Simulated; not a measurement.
## A convergence test on WS2 (Tungstenite): k mesh of the hybrid

Aim: see how gap, energy and time of WS2 (Tungstenite) follow the k mesh of the hybrid.

Program: the unnamed code. Level of theory: DFT, HSE06, plane waves, PAW. Results are calculated unless marked as measured.

The database entry behind the starting cell differs from later determinations by our own check (an axis about 1.4 % long against later determinations), so it need not match the best structure at ambient conditions.

## 1. The starting structure

Symmetry: P6_3/mmc, No. 194, hexagonal system. Conventional cell: a = 3.180 Å, b = 3.180 Å, c = 12.500 Å, α = 90.00°, β = 90.00°, γ = 120.00°. W has 6 S at 2.41 Å nearest. Nearest to S lie 3 W at 2.41 Å. Farther neighbours and most contacts between anions are not listed.

The cell and positions come from the Crystallography Open Database and are kept as given unless a step says otherwise. Spin-orbit coupling is left out unless a step names it. The default PAW set here is soft_2. Its files were made with PBE.

## 2. k mesh of the hybrid: 6×6×1

The input, input.yaml:

```yaml
crystal:
  lattice:
    - [3.18, 0.0, 0.0]
    - [-1.59, 2.753960784, 0.0]
    - [0.0, 0.0, 12.5]
  atoms:
    - { symbol: W, position: [0.3333333333, 0.6666666667, 0.25] }
    - { symbol: W, position: [0.6666666667, 0.3333333333, 0.75] }
    - { symbol: S, position: [0.3333333333, 0.6666666667, 0.625] }
    - { symbol: S, position: [0.6666666667, 0.3333333333, 0.125] }
    - { symbol: S, position: [0.3333333333, 0.6666666667, 0.875] }
    - { symbol: S, position: [0.6666666667, 0.3333333333, 0.375] }
kpoints:
  mp_grid: { grid: [6, 6, 1] }
  band_path:
    path:
      - [0.0, 0.0, 0.0]
      - [0.5, 0.0, 0.0]
      - [0.33333333, 0.33333333, 0.0]
      - [0.0, 0.0, 0.5]
      - [0.5, 0.0, 0.5]
      - [0.33333333, 0.33333333, 0.5]
      - [0.1666666667, 0.1666666667, 0.0]
    npoints: 1
hamiltonian:
  xc: hse06
scf:
  occupations: { method: fixed }
  n_extra_bands: 6
output:
  eigenvalues: true
```

Launch:

```bash
dft run input.yaml --threads 3 --pin off --max-ram 64512MiB --backend cuda --events-out ev --progress --plain --runs-dir out --devices 1 --max-vram 24GiB  # rebuilt from the run's record
```

Numbers of over 12 decimals in the logs are rounded to 6 here.

Output:

```text
scf.n_extra_bands = 6 over 26 filled bands (N_el = 52.0): the run solves 32 bands
GPUs: using 1 of 1 available (devices: 1).
Engine: dft, x86_64-unknown-linux-gnu
Pseudopotentials: kind: paw
Pseudopotential: W, paw, valence charge 14, recommended cutoff 420 eV (normal), W.paw
Pseudopotential: S, paw, valence charge 6, recommended cutoff 420 eV (normal), S.paw
Functional definition: HSE06
  parameter a = 0.25
  parameter omega = 0.11/bohr
  exchange = pbe_x - a*pbe_x_sr(omega) + a*exact_x_sr(omega)
  correlation = pbe_c
davidson cushion auto → on  (no smearing: the cushion is to keep the highest requested band from converging to the state above it; pin scf.eigensolver.cushion to override)
device memory: the entry about to start is reckoned to put 1.6 GiB on a device that reports 69.8 GiB free (of which the cap on the GPU budget leaves the run 24.0 GiB)
GPU FFT provider: cuFFT
GPU libraries: cuBLAS 13.8.2, cuFFT 12.4.0, cuSOLVER 12.3.4
Crystal: 6 atoms, lattice volume = 109.470 Å³
Basis set: ecut = 420 eV, 2129 PW (Γ)
Bands: 32, of which v1, the nominal top of the filled ones, is band 26 counted from 1 (25 counted from 0)
Symmetry: 24 space group operations
Space group: P63/mmc (ITA 194), of the structure as read, at distance tolerance 4.8e-5 Å
k-points: 7 of 36
Non-local potential: W, projectors of the file, l = 0: 3, l = 1: 2, l = 2: 2, l = 3: 1
Non-local potential: S, projectors of the file, l = 0: 2, l = 1: 2, l = 2: 2
PAW form: soft (Blöchl's): semilocal exchange-correlation on the pseudo side does not see the compensation charge
PAW frozen core: W, regenerated for the run's functional, and the local potential with it (the file was generated under x = pbe(κ = 0.804, μ = 0.219515), c = pbe(β = 0.066725))
PAW frozen core: S, regenerated for the run's functional, and the local potential with it (the file was generated under x = pbe(κ = 0.804, μ = 0.219515), c = pbe(β = 0.066725))
PAW one-centre angular grid: W, 590 points (default); XC on 64 Gauss nodes
PAW one-centre angular grid: S, 110 points (default); XC on 64 Gauss nodes
Initial density: superposition of atomic densities (neutral atoms: chi_scale 0, normalization atom), corrected by the library's trained network
Initial wavefunctions: pseudopotential atomic-orbital guess
GPU buffer pool allocated for 51840 grid points (all kernels)
GPU transforms: local potential and band sums: pruned to the plane-wave sphere, on 24×24×81
Functional: x = pbe(κ = 0.804, μ = 0.219515), c = pbe(β = 0.066725), warm-up for x = pbe(κ = 0.804, μ = 0.219515) + 0.25 (exact − pbe) at short range (hse, ω = 0.207870 Å⁻¹), c = pbe(β = 0.066725); HSE06 as pw.x's `hse` composes it (authors' and Libxc's form: `xc: wpbeh`)
SCF iter   1: F=—  HF=-24382.754970 eV  |F-HF|=—  |Δ(HF+E_count)|=         —  Δρ=5.68e-3  dr2=1.71e-2  ethr=1.77e-3  ⟨swp⟩=6.4  Hψ=986  notcnv=0
preconditioner: auto → none  [insulator: Δε(μ)=1.029 eV  Ē_g=8.430 eV  n_scr=26 (ndim 8)  ℏωp=21.3 eV  f_vac=0.025]
SCF iter   2: F=—  HF=-24382.763480 eV  |F-HF|=—  |Δ(HF+E_count)|=   8.51e-3  Δρ=3.49e-3  dr2=2.38e-2  ethr=3.29e-5  ⟨swp⟩=4.0  Hψ=718  notcnv=0
SCF iter   3: F=—  HF=-24382.763548 eV  |F-HF|=—  |Δ(HF+E_count)|=   6.78e-5  Δρ=2.41e-3  dr2=1.19e-2  ethr=3.29e-5  ⟨swp⟩=3.9  Hψ=605  notcnv=0
SCF iter   4: F=—  HF=-24382.763550 eV  |F-HF|=—  |Δ(HF+E_count)|=   2.96e-6  Δρ=1.21e-3  dr2=2.29e-3  ethr=2.30e-5  ⟨swp⟩=2.4  Hψ=500  notcnv=0  defer=1
iter 5 solved again at ethr=1.25e-7 eV; its pass at ethr=4.41e-6 eV (dr2=6.47e-5 eV) is discarded
SCF iter   5: F=-24382.763845 eV  HF=-24382.763853 eV  |F-HF|=7.06e-6  |Δ(HF+E_count)|=   3.02e-4  Δρ=2.57e-4  dr2=6.26e-5  ethr=1.25e-7  ⟨swp⟩=3.1  Hψ=1092  notcnv=0
SCF 1 stopped early in 5 iterations: F = -24382.763845 eV  dr2 = 6.26e-5
  greatest PAW one-centre occupation: 0.999 electrons in one spin orbital (limit 2), on the W atom at site 1 (counted from 0), in its partial waves of l = 0
[...]
SCF iter   2: F=—  HF=-24386.858698 eV  |F-HF|=—  |Δ(HF+E_count)|=   2.49e-3  Δρ=5.56e-3  dr2=1.26e-1  ethr=1.20e-6  ⟨swp⟩=5.6  Hψ=1041  notcnv=0
SCF iter   3: F=—  HF=-24386.836412 eV  |F-HF|=—  |Δ(HF+E_count)|=   2.23e-2  Δρ=1.88e-3  dr2=5.03e-3  ethr=1.20e-6  ⟨swp⟩=5.0  Hψ=923  notcnv=0
SCF iter   4: F=—  HF=-24386.848387 eV  |F-HF|=—  |Δ(HF+E_count)|=   1.20e-2  Δρ=1.23e-3  dr2=1.62e-3  ethr=1.20e-6  ⟨swp⟩=4.1  Hψ=790  notcnv=0
SCF iter   5: F=—  HF=-24386.847946 eV  |F-HF|=—  |Δ(HF+E_count)|=   4.41e-4  Δρ=4.06e-4  dr2=1.12e-4  ethr=1.20e-6  ⟨swp⟩=3.6  Hψ=638  notcnv=0
SCF iter   6: F=—  HF=-24386.848319 eV  |F-HF|=—  |Δ(HF+E_count)|=   3.73e-4  Δρ=1.52e-4  dr2=3.08e-5  ethr=1.48e-7  ⟨swp⟩=3.4  Hψ=676  notcnv=0
SCF iter   7: F=-24386.848310 eV  HF=-24386.848310 eV  |F-HF|=9.54e-8  |Δ(HF+E_count)|=   8.38e-6  Δρ=1.57e-5  dr2=1.45e-6  ethr=5.67e-8  ⟨swp⟩=3.0  Hψ=568  notcnv=0
SCF 2 stopped early in 7 iterations: F = -24386.848310 eV  dr2 = 1.45e-6
hybrid outer 1: dexx = +1.585e-2 eV, tail = 1.83e-5 eV
GPU FFT provider: cuFFT
GPU libraries: cuBLAS 13.8.2, cuFFT 12.4.0, cuSOLVER 12.3.4
GPU buffer pool allocated for 51840 grid points (all kernels)
GPU transforms: local potential and band sums: pruned to the plane-wave sphere, on 24×24×81
Exchange kernel: α = 0.2500, screened, ω = 0.2079 Å⁻¹, Wigner–Seitz truncation, v(0) = 1025.2894 eV·Å³, q-mesh 6×6×1, nearest image of the exchange supercell L = 12.50 Å, pair-density grid 15×15×60, without the augmentation charges, whose exchange is taken in its separable form by FFT convolution over the k-point mesh (sized by the pseudopotential files, 20×20×90 at the most), smooth part of the exact exchange by density-matrix convolution in up to 1.70 GiB of GPU memory as planned if the GPU has room (build and FFT work areas not counted)
Frozen-core exchange: fock
SCF iter   1: F=—  HF=-24386.848272 eV  |F-HF|=—  |Δ(HF+E_count)|=         —  Δρ=4.86e-5  dr2=1.26e-6  ethr=1.76e-7  ⟨swp⟩=3.0  Hψ=591  notcnv=0
preconditioner: auto → none  [insulator: Δε(μ)=1.580 eV  Ē_g=9.793 eV  n_scr=26 (ndim 8)  ℏωp=21.3 eV  f_vac=0.022]
iter 2 solved again at ethr=1.98e-10 eV; its pass at ethr=2.24e-9 eV (dr2=1.03e-7 eV) is discarded
SCF iter   2: F=—  HF=-24386.848272 eV  |F-HF|=—  |Δ(HF+E_count)|=   4.75e-7  Δρ=1.71e-5  dr2=1.74e-7  ethr=1.98e-10  ⟨swp⟩=2.1  Hψ=1151  notcnv=0
SCF iter   3: F=-24386.848273 eV  HF=-24386.848273 eV  |F-HF|=1.50e-8  |Δ(HF+E_count)|=   7.98e-7  Δρ=5.34e-6  dr2=2.69e-8  ethr=1.97e-10  ⟨swp⟩=4.0  Hψ=663  notcnv=0
SCF 3 converged in 3 iterations: F = -24386.848273 eV  dr2 = 2.69e-8
[...]
hybrid outer 2: dexx = +1.185e-6 eV, tail = 6.39e-8 eV, Δε = 1.05e-3 eV (about 5.80e-5 eV left of the loop's levels)
device memory: the entry about to start is reckoned to put 0.7 GiB on a device that reports 69.7 GiB free (of which the cap on the GPU budget leaves the run 24.0 GiB)
NSCF: frozen V_eff on 7 k-points
hybrid SCF converged: 2 outer / 10 inner (+5 warm-up), last move |dexx| = 1.18e-6 eV, tail = 6.39e-8 eV
Stability not checked: this state was not tested for a lower state beside it, because the functional holds exact exchange (a hybrid, or Hartree-Fock), whose exchange loop this test does not read (fock_operator; see scf.lower_state_search)
Free energy (F): -24386.848273 eV
Frozen-core exchange: fock
Harris-Foulkes:  -24386.848273 eV  (|F-HF|=1.50e-8)
Internal energy: -24386.848273 eV  (E = F + TS)
E sigma→0 (E₀):  -24386.848273 eV
Fermi energy:    10.938833 eV
--- Per-component energies (eV) ---
  E_band       = -484.739427
  E_kinetic    = 1327.813802
  E_local      = -3624.363309  (includes V_loc(G=0)·N_el)
  E_nonlocal   = 115.812365
  E_hartree    = 1439.595311
  E_xc         = -737.726870
  E_vxc        = -661.637149  (∫ρ·V_xc dr)
  E_exx        = -126.575323  (= α·E_x^exact, valence–valence)
  E_paw        = -19587.421946  (= ΣΔE_a)
  E_vpaw       = -268.410066  (= ΣTr[D̂ρ^β])
  E_aug_tail   = -0.000117  (compensation charges beyond the density's cutoff)
  E_ewald      = -3187.763116
  E_core_change = -6.219070  (= ΣΔE_core)
  E_smearing   = -0.000000  (= −TS)
  E_closure    = -0.000000  (closes the sum)
  Σ components = -24386.848273   (vs F -24386.848273, Δ=-3.64e-12)
--- Band table (eV; the first three rows and the last of 7) ---
  k-point 0: bands = [... 22 lower, 8.4121, 9.0493, 9.7531, 10.9388, 13.8792, 13.8792, 13.8882, 13.8882, ... 2 higher]
  k-point 1: bands = [... 22 lower, 8.2833, 9.1463, 9.6337, 10.0461, 13.1067, 13.5494, 13.7379, 13.7641, ... 2 higher]
  k-point 2: bands = [... 22 lower, 8.2989, 8.3735, 8.7498, 8.9994, 13.2171, 13.4197, 13.5678, 13.9834, ... 2 higher]
  k-point 6: bands = [... 22 lower, 7.5782, 7.5782, 10.1695, 10.3471, 12.5670, 12.5670, 13.8226, 15.0204, ... 2 higher]
```

The job ended after 13 s (1 × NVIDIA H100 80GB HBM3 (shared by 3 runs) with 3 threads of AMD EPYC 7R13 (Zen 3), shared host; peak memory 1.2 GiB; 20 s of CPU time).

Numbers from this step:

```yaml
gap: 1.580 eV
valence_top_at: Γ
conduction_bottom_at: k = (0.167, 0.167, 0.000)
least_direct_gap: 2.220 eV
exact_exchange_fraction: 0.25
```

The gap is indirect, with the least direct gap 0.64 eV higher.

## 3. k mesh of the hybrid: 6×6×2

input.yaml, as its differences from that of step 2:

```diff
@@ -13,3 +13,3 @@
 kpoints:
-  mp_grid: { grid: [6, 6, 1] }
+  mp_grid: { grid: [6, 6, 2] }
   band_path:
```

Output:

```text
[...]
GPUs: using 1 of 1 available (devices: 1).
[...]
GPU FFT provider: cuFFT
GPU libraries: cuBLAS 13.8.2, cuFFT 12.4.0, cuSOLVER 12.3.4
Crystal: 6 atoms, lattice volume = 109.470 Å³
Basis set: ecut = 420 eV, 2129 PW (Γ)
Bands: 32, of which v1, the nominal top of the filled ones, is band 26 counted from 1 (25 counted from 0)
[... 1 set-up line as in the run before ...]
[...]
k-points: 14 of 72
[...]
Fermi energy:    10.936866 eV
[...]
--- Band table (eV; the first three rows and the last of 14) ---
  k-point 0: bands = [... 22 lower, 8.4101, 9.0526, 9.7502, 10.9369, 13.8776, 13.8776, 13.8864, 13.8864, ... 2 higher]
  k-point 1: bands = [... 22 lower, 8.3856, 8.3856, 10.5873, 10.5873, 13.8710, 13.8710, 13.8710, 13.8710, ... 2 higher]
  k-point 2: bands = [... 22 lower, 8.2808, 9.1472, 9.6303, 10.0433, 13.1020, 13.5460, 13.7367, 13.7606, ... 2 higher]
  k-point 13: bands = [... 22 lower, 7.4380, 7.4380, 10.2498, 10.2498, 12.5649, 12.5649, 14.3289, 14.3289, ... 2 higher]
[key lines of the parts left out:]
Free energy (F): -24386.871162 eV
```

It took 30 s on 1 × NVIDIA H100 80GB HBM3 (shared by 3 runs) with 3 threads; peak memory 1.3 GiB; 41 s of CPU time.

This step gave:

```
gap                  : 1.578 eV
valence top at       : Γ
conduction bottom at : k = (0.167, 0.167, 0.000)
least direct gap     : 2.218 eV
```

The gap is 1.578 eV, −0.002 eV from the run before at this level.

## 4. The series

Differences are against the last row; a negative gap means that bands overlap, and a run with a band path holds that path's time. Times are wall times on 1 × NVIDIA H100 80GB HBM3 (shared by 3 runs) with 3 threads of AMD EPYC 7R13 (Zen 3), shared host, good to a factor of about two.

```
k mesh of the hybrid  gap (eV)  direct gap (eV)  gap error (eV)  energy error (meV/atom)  irreducible k  time
               6×6×1     1.580            2.220          +0.002                     +3.8              7  13 s
               6×6×2     1.578            2.218          +0.000                     +0.0             14  30 s
```

## 5. Results

| Quantity | Value |
| --- | --- |
| 6×6×1 | 1.580 eV |
| 6×6×2 | 1.578 eV |

In words: The gap holds to 0.02 eV from 6×6×1 on, the cheapest setting tried. At 6×6×1 the gap is off by +0.002 eV and the energy by +4 meV/atom. The gap is read over the mesh and added points near the edges, so meshes differ mainly through the density and, for a hybrid, the exchange operator.

[Paths, hosts, dates, memory and timing lines, banners, echoed tables and standing remarks are left out of the program output.]

[Logs are printed without paths, hosts, clocks, repeated set-up lines and the standing remarks that a program may print on its own settings, such as how far it seeks lower states.]

[Runs of the session that timed out or met a known fault of the program may be left out.]

[Cells called generated may have been cut or substituted from an entry of the Crystallography Open Database or the Materials Project.]

[Hosts, paths, dates, database ids (printed as entryN), source tags and the programs' standing remarks are cut or masked in the printed files.]
